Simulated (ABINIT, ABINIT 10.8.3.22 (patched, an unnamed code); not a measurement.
# KZnF3 (Pm-3m): one start, several treatments of the self-energy

Wanted: the gap of KZnF3 (Pm-3m) under several approximations, with cost.

Method: LDA and many-body steps on it, plane waves, in ABINIT 10.8.3.22 (patched build).

Report form: the programs' logs are mostly left out.

### Step 1. Starting point

The structure is cubic, space group Pm-3m (No. 221). Conventional cell: a = 4.050 Å, b = 4.050 Å, c = 4.050 Å, α = 90.00°, β = 90.00°, γ = 90.00°. Nearest to K lie 12 F at 2.86 Å. Nearest to Zn lie 6 F at 2.03 Å. F has 2 Zn at 2.03 Å and 4 K at 2.86 Å nearest. Farther neighbours and most contacts between anions are not listed.

The cell and positions come from the Crystallography Open Database and are kept as given unless a step says otherwise.

### Step 2. Empty states on the mesh, 2×2×2 mesh, 144 bands

This step: ABINIT 10.8.3.22 (patched build); DFT, LDA, plane waves, norm-conserving pseudopotentials.

The sums over transitions need many empty states on a uniform mesh; this step solves for them.

The input, run.abi:

```
acell 3*1.0 Angstrom
rprim 
  4.050000000000 0.000000000000 0.000000000000
  0.000000000000 4.050000000000 0.000000000000
  0.000000000000 0.000000000000 4.050000000000
ntypat 3
znucl 19 30 9
natom 5
typat 1 2 3 3 3
xred 
  0.000000000000 0.000000000000 0.000000000000
  0.500000000000 0.500000000000 0.500000000000
  0.500000000000 0.500000000000 0.000000000000
  0.000000000000 0.500000000000 0.500000000000
  0.500000000000 0.000000000000 0.500000000000
pp_dirpath "pseudos"
pseudos "K.upf, Zn.upf, F.upf"
ecut 36
ngkpt 2 2 2
nshiftk 1
shiftk 0 0 0
kptopt 1
chksymbreak 0
iscf -2
irdden 1
istwfk *1
nband 144
nbdbuf 12
tolwfr 1e-09
nstep 60
prtvol 0
indata_prefix "in"
outdata_prefix "out"
tmpdata_prefix "tmp"
```

Command:

```console
> abinit run.abi > log
```

Wall time 89 s (1 MPI rank of Arm Neoverse V1, shared host); peak memory 0.12 GiB.

This step gave:

| Item | Value |
| --- | --- |
| gap | 3.736 eV |
| k of the valence top | 0.5, 0.5, 0.5 |
| k of the conduction bottom | 0, 0, 0 |
| least direct gap | 5.433 eV |
| k points computed | 4 |
| lowest point of the top converged band, above the valence top | 73.1358 eV |

On this mesh the gap is 3.736 eV.

The density comes from a self-consistent run that is not shown.

### Step 3. Screening, 2×2×2 mesh, 69 bands, screening to 114.3 eV

The RPA dielectric matrix is built and inverted for each q.

This step: RPA screening on LDA, plane waves, norm-conserving pseudopotentials.

run.abi, as its differences from that of step 2:

```diff
@@ -23,10 +23,11 @@
 chksymbreak 0
-iscf -2
-irdden 1
 istwfk *1
-nband 144
-nbdbuf 12
-tolwfr 1e-09
-nstep 60
-prtvol 0
+occopt 1
+irdwfk 1
+optdriver 3
+nband 69
+ecuteps 4.2
+inclvkb 2
+awtr 1
+symchi 1
 indata_prefix "in"
```

Command:

```console
> abinit run.abi > log
```

Wall time 22 s (1 MPI rank); peak memory 0.24 GiB.

Numbers from this step:

- ε∞ with local fields, on this mesh, along the program's q direction: 2.399
- the same without local fields: 2.532
- plasma frequency: 32.22 eV
- plane waves in the screening matrix: 179

Local fields lower ε∞ by 5 %. On a Γ-centred mesh this coarse the value itself is usually too large, while a short band sum pulls it down.

### Step 4. G0W0, Godby-Needs plasmon pole

The self-energy is evaluated for the states that the input lists, and the levels follow from it, in one-shot runs by the linearised quasiparticle equation.

This step: G0W0 on LDA, plane waves, norm-conserving pseudopotentials.

run.abi, as its differences from that of step 3:

```diff
@@ -26,8 +26,17 @@
 irdwfk 1
-optdriver 3
+optdriver 4
 nband 69
+gwcalctyp 0
+ecutsigx 36
+symsigma 1
+nkptgw 2
+kptgw 
+  0.5000000000 0.5000000000 0.5000000000
+  0.0000000000 0.0000000000 0.0000000000
+bdgw 
+  24 28
+  23 28
 ecuteps 4.2
-inclvkb 2
-awtr 1
-symchi 1
+irdscr 1
+ppmodel 1
 indata_prefix "in"
```

Command:

```console
> abinit run.abi > log
```

Run time: 9.9 s. Hardware: 1 MPI rank; peak memory 0.28 GiB.

This step gave:

```
G0W0 gap on the points computed              : 7.883 eV
starting gap on the mesh                     : 3.736 eV
k of the valence top                         : 0.5, 0.5, 0.5
k of the conduction bottom                   : 0, 0, 0
Z at the valence top                         : 0.82
Z at the conduction bottom                   : 0.874
least direct G0W0 gap on the computed points : 9.416 eV
```

The gap on the mesh goes from 3.74 eV to 7.88 eV, a correction of +4.15 eV.

### Step 5. G0W0, Hybertsen-Louie plasmon pole

run.abi, as its differences from that of step 4:

```diff
@@ -40,3 +40,3 @@
 irdscr 1
-ppmodel 1
+ppmodel 2
 indata_prefix "in"
```

Command:

```console
> abinit run.abi > log
```

It took 9.6 s on 1 MPI rank; peak memory 0.28 GiB.

Numbers from this step:

- G0W0 gap on the points computed: 8.388 eV
- starting gap on the mesh: 3.736 eV
- k of the valence top: 0.5, 0.5, 0.5
- k of the conduction bottom: 0, 0, 0
- Z at the valence top: 0.905
- Z at the conduction bottom: 0.921
- least direct G0W0 gap on the computed points: 9.841 eV

Against G0W0 in ABINIT (2×2×2 mesh, 69 bands, screening to 114.3 eV, Godby-Needs plasmon pole), the gap moves by +0.505 eV.

### Step 6. G0W0, von der Linden-Horsch plasmon pole

run.abi, as its differences from that of step 5:

```diff
@@ -40,3 +40,3 @@
 irdscr 1
-ppmodel 2
+ppmodel 3
 indata_prefix "in"
```

Command:

```console
> abinit run.abi > log
```

Elapsed: 6.4 s, on 1 MPI rank; peak memory 0.28 GiB.

Numbers from this step:

| Quantity | Value |
| --- | --- |
| G0W0 gap on the points computed | 7.85 eV |
| starting gap on the mesh | 3.736 eV |
| k of the valence top | 0.5, 0.5, 0.5 |
| k of the conduction bottom | 0, 0, 0 |
| least direct G0W0 gap on the computed points | 9.569 eV |

Against G0W0 in ABINIT (2×2×2 mesh, 69 bands, screening to 114.3 eV, Godby-Needs plasmon pole), the gap moves by −0.033 eV.

### Step 7. One-shot COHSEX

This step: one-shot COHSEX on LDA, plane waves, norm-conserving pseudopotentials.

run.abi, as its differences from that of step 6:

```diff
@@ -28,3 +28,3 @@
 nband 69
-gwcalctyp 0
+gwcalctyp 7
 ecutsigx 36
@@ -40,3 +40,2 @@
 irdscr 1
-ppmodel 3
 indata_prefix "in"
```

Command:

```console
> abinit run.abi > log
```

Elapsed: 5 s, on 1 MPI rank; peak memory 0.27 GiB.

This step gave:

| Property | Result |
| --- | --- |
| quasiparticle gap on the points computed | 8.642 eV |
| starting gap on the mesh | 3.736 eV |
| k of the valence top | 0.5, 0.5, 0.5 |
| k of the conduction bottom | 0, 0, 0 |
| least direct quasiparticle gap on the computed points | 10.52 eV |

Against G0W0 in ABINIT (2×2×2 mesh, 69 bands, screening to 114.3 eV, Godby-Needs plasmon pole), the gap moves by +0.759 eV.

### Step 8. One-shot Hartree-Fock

This step: one-shot Hartree-Fock on LDA, plane waves, norm-conserving pseudopotentials.

run.abi, as its differences from that of step 7:

```diff
@@ -27,4 +27,4 @@
 optdriver 4
-nband 69
-gwcalctyp 7
+nband 29
+gwcalctyp 5
 ecutsigx 36
@@ -38,4 +38,4 @@
   23 28
-ecuteps 4.2
-irdscr 1
+ixc_sigma 40
+fftgw 31
 indata_prefix "in"
```

Command:

```console
> abinit run.abi > log
```

The job ended after 4.7 s (1 MPI rank; peak memory 0.26 GiB).

This step gave:

| Property | Result |
| --- | --- |
| quasiparticle gap on the points computed | 16.76 eV |
| starting gap on the mesh | 3.736 eV |
| k of the valence top | 0.5, 0.5, 0.5 |
| k of the conduction bottom | 0, 0, 0 |
| least direct quasiparticle gap on the computed points | 18.46 eV |

Against G0W0 in ABINIT (2×2×2 mesh, 69 bands, screening to 114.3 eV, Godby-Needs plasmon pole), the gap moves by +8.878 eV.

### Step 9. Screening, 2×2×2 mesh, 69 bands, screening to 114.3 eV

This step: RPA screening on LDA, plane waves, norm-conserving pseudopotentials.

run.abi, as its differences from that of step 8:

```diff
@@ -26,16 +26,14 @@
 irdwfk 1
-optdriver 4
-nband 29
-gwcalctyp 5
-ecutsigx 36
-symsigma 1
-nkptgw 2
-kptgw 
-  0.5000000000 0.5000000000 0.5000000000
-  0.0000000000 0.0000000000 0.0000000000
-bdgw 
-  24 28
-  23 28
-ixc_sigma 40
-fftgw 31
+optdriver 3
+nband 69
+ecuteps 4.2
+inclvkb 2
+awtr 1
+symchi 1
+gwcalctyp 2
+nfreqre 16
+freqremax 40 eV
+nfreqim 8
+spmeth 1
+nomegasf 120
 indata_prefix "in"
```

Command:

```console
> abinit run.abi > log
```

Run time: 25 s. Hardware: 1 MPI rank; peak memory 0.26 GiB.

This step gave:

* ε∞ with local fields, on this mesh, along the program's q direction: 2.405
* the same without local fields: 2.539
* plasma frequency: 32.22 eV
* plane waves in the screening matrix: 179

### Step 10. G0W0, contour deformation

This step: G0W0 on LDA, plane waves, norm-conserving pseudopotentials.

run.abi, as its differences from that of step 9:

```diff
@@ -26,14 +26,16 @@
 irdwfk 1
-optdriver 3
+optdriver 4
 nband 69
+gwcalctyp 2
+ecutsigx 36
+symsigma 1
+nkptgw 2
+kptgw 
+  0.5000000000 0.5000000000 0.5000000000
+  0.0000000000 0.0000000000 0.0000000000
+bdgw 
+  24 28
+  23 28
 ecuteps 4.2
-inclvkb 2
-awtr 1
-symchi 1
-gwcalctyp 2
-nfreqre 16
-freqremax 40 eV
-nfreqim 8
-spmeth 1
-nomegasf 120
+irdscr 1
 indata_prefix "in"
```

Command:

```console
> abinit run.abi > log
```

Run time: 7.5 s. Hardware: 1 MPI rank; peak memory 0.32 GiB.

Numbers from this step:

- G0W0 gap on the points computed: 7.835 eV
- starting gap on the mesh: 3.736 eV
- k of the valence top: 0.5, 0.5, 0.5
- k of the conduction bottom: 0, 0, 0
- least direct G0W0 gap on the computed points: 9.349 eV

Against G0W0 in ABINIT (2×2×2 mesh, 69 bands, screening to 114.3 eV, Godby-Needs plasmon pole), the gap moves by −0.048 eV.

### Step 11. Side by side

Times are wall times on 1 MPI rank of Arm Neoverse V1, shared host, good to a factor of about two. A run's time includes the screening step that it read.

```tsv
run	mesh	bands	screening cutoff (eV)	DFT gap (eV)	gap on the mesh (eV)	direct (eV)	ε∞ used	time
G0W0, Godby-Needs plasmon pole	2×2×2	69	114.3	3.736	7.883	9.416	2.40	32 s
G0W0, Hybertsen-Louie plasmon pole	2×2×2	69	114.3	3.736	8.388	9.841	2.40	31 s
G0W0, von der Linden-Horsch plasmon pole	2×2×2	69	114.3	3.736	7.850	9.569	2.40	28 s
one-shot COHSEX	2×2×2	69	114.3	3.736	8.642	10.516	2.40	27 s
one-shot Hartree-Fock	2×2×2	-	-	3.736	16.761	18.462	-	4.7 s
G0W0, contour deformation	2×2×2	69	114.3	3.736	7.835	9.349	2.41	32 s
```

### Step 12. Results

| Property | Result |
| --- | --- |
| G0W0, Godby-Needs plasmon pole | 7.883 eV |
| G0W0, Hybertsen-Louie plasmon pole | 8.388 eV |
| G0W0, von der Linden-Horsch plasmon pole | 7.850 eV |
| one-shot COHSEX | 8.642 eV |
| one-shot Hartree-Fock | 16.761 eV |
| G0W0, contour deformation | 7.835 eV |
| known limits | not at the basis limit; d shell near the gap, gap tends to lie low; coarse k mesh |

**Reading.** G0W0, Hybertsen-Louie plasmon pole: +0.505 eV against G0W0, Godby-Needs plasmon pole. G0W0, von der Linden-Horsch plasmon pole: −0.033 eV against G0W0, Godby-Needs plasmon pole. One-shot COHSEX: +0.759 eV against G0W0, Godby-Needs plasmon pole. One-shot Hartree-Fock: +8.878 eV against G0W0, Godby-Needs plasmon pole. G0W0, contour deformation: −0.048 eV against G0W0, Godby-Needs plasmon pole. Bare exchange alone opens the gap to 16.76 eV; against G0W0, correlation takes back 8.88 eV. Static COHSEX lies above G0W0: it lacks the factor Z and overstates the Coulomb hole of the filled states. Bands and cutoff are finite, so the gap is not at the basis limit. The miss can reach some tenths of an eV and take either sign; the mesh is an error of its own. In the G0W0 runs levels were corrected at 2 k points alone, so a gap called «on the mesh» is the least over those, and an edge elsewhere would be missed. The 2×2×2 mesh is coarse for this cell, which bears on the long-range parts of exchange and screening. This is the ideal cubic cell; many perovskites, halides above all, are cubic only on average, and local tilts or off-centring can widen the gap. A d shell, filled or nearly so, lies near the gap. One-shot GW converges very slowly in bands there, not always from below, and on a semilocal start the gap tends to come out low; starts rich in exact exchange can overshoot instead.

[Paths, hosts, dates, memory and timing lines, banners, echoed tables and standing remarks are left out of the program output.]

[Logs are printed without paths, hosts, clocks, repeated set-up lines and the standing remarks that a program may print on its own settings, such as how far it seeks lower states.]

[Runs of the session that timed out or met a known fault of the program may be left out.]

[Hosts, paths, dates, database ids (printed as entryN), source tags and the programs' standing remarks are cut or masked in the printed files.]

[G0W0 gaps are taken among the corrected bands and points alone; a level outside them can change the order at an edge.]

[Where the unnamed code stands beside ABINIT at settings called matched, ABINIT's density can come from a denser mesh and the files from another edition; pairs whose starting gaps differed by over 0.03 eV were left out, so agreement reads better than it is.]
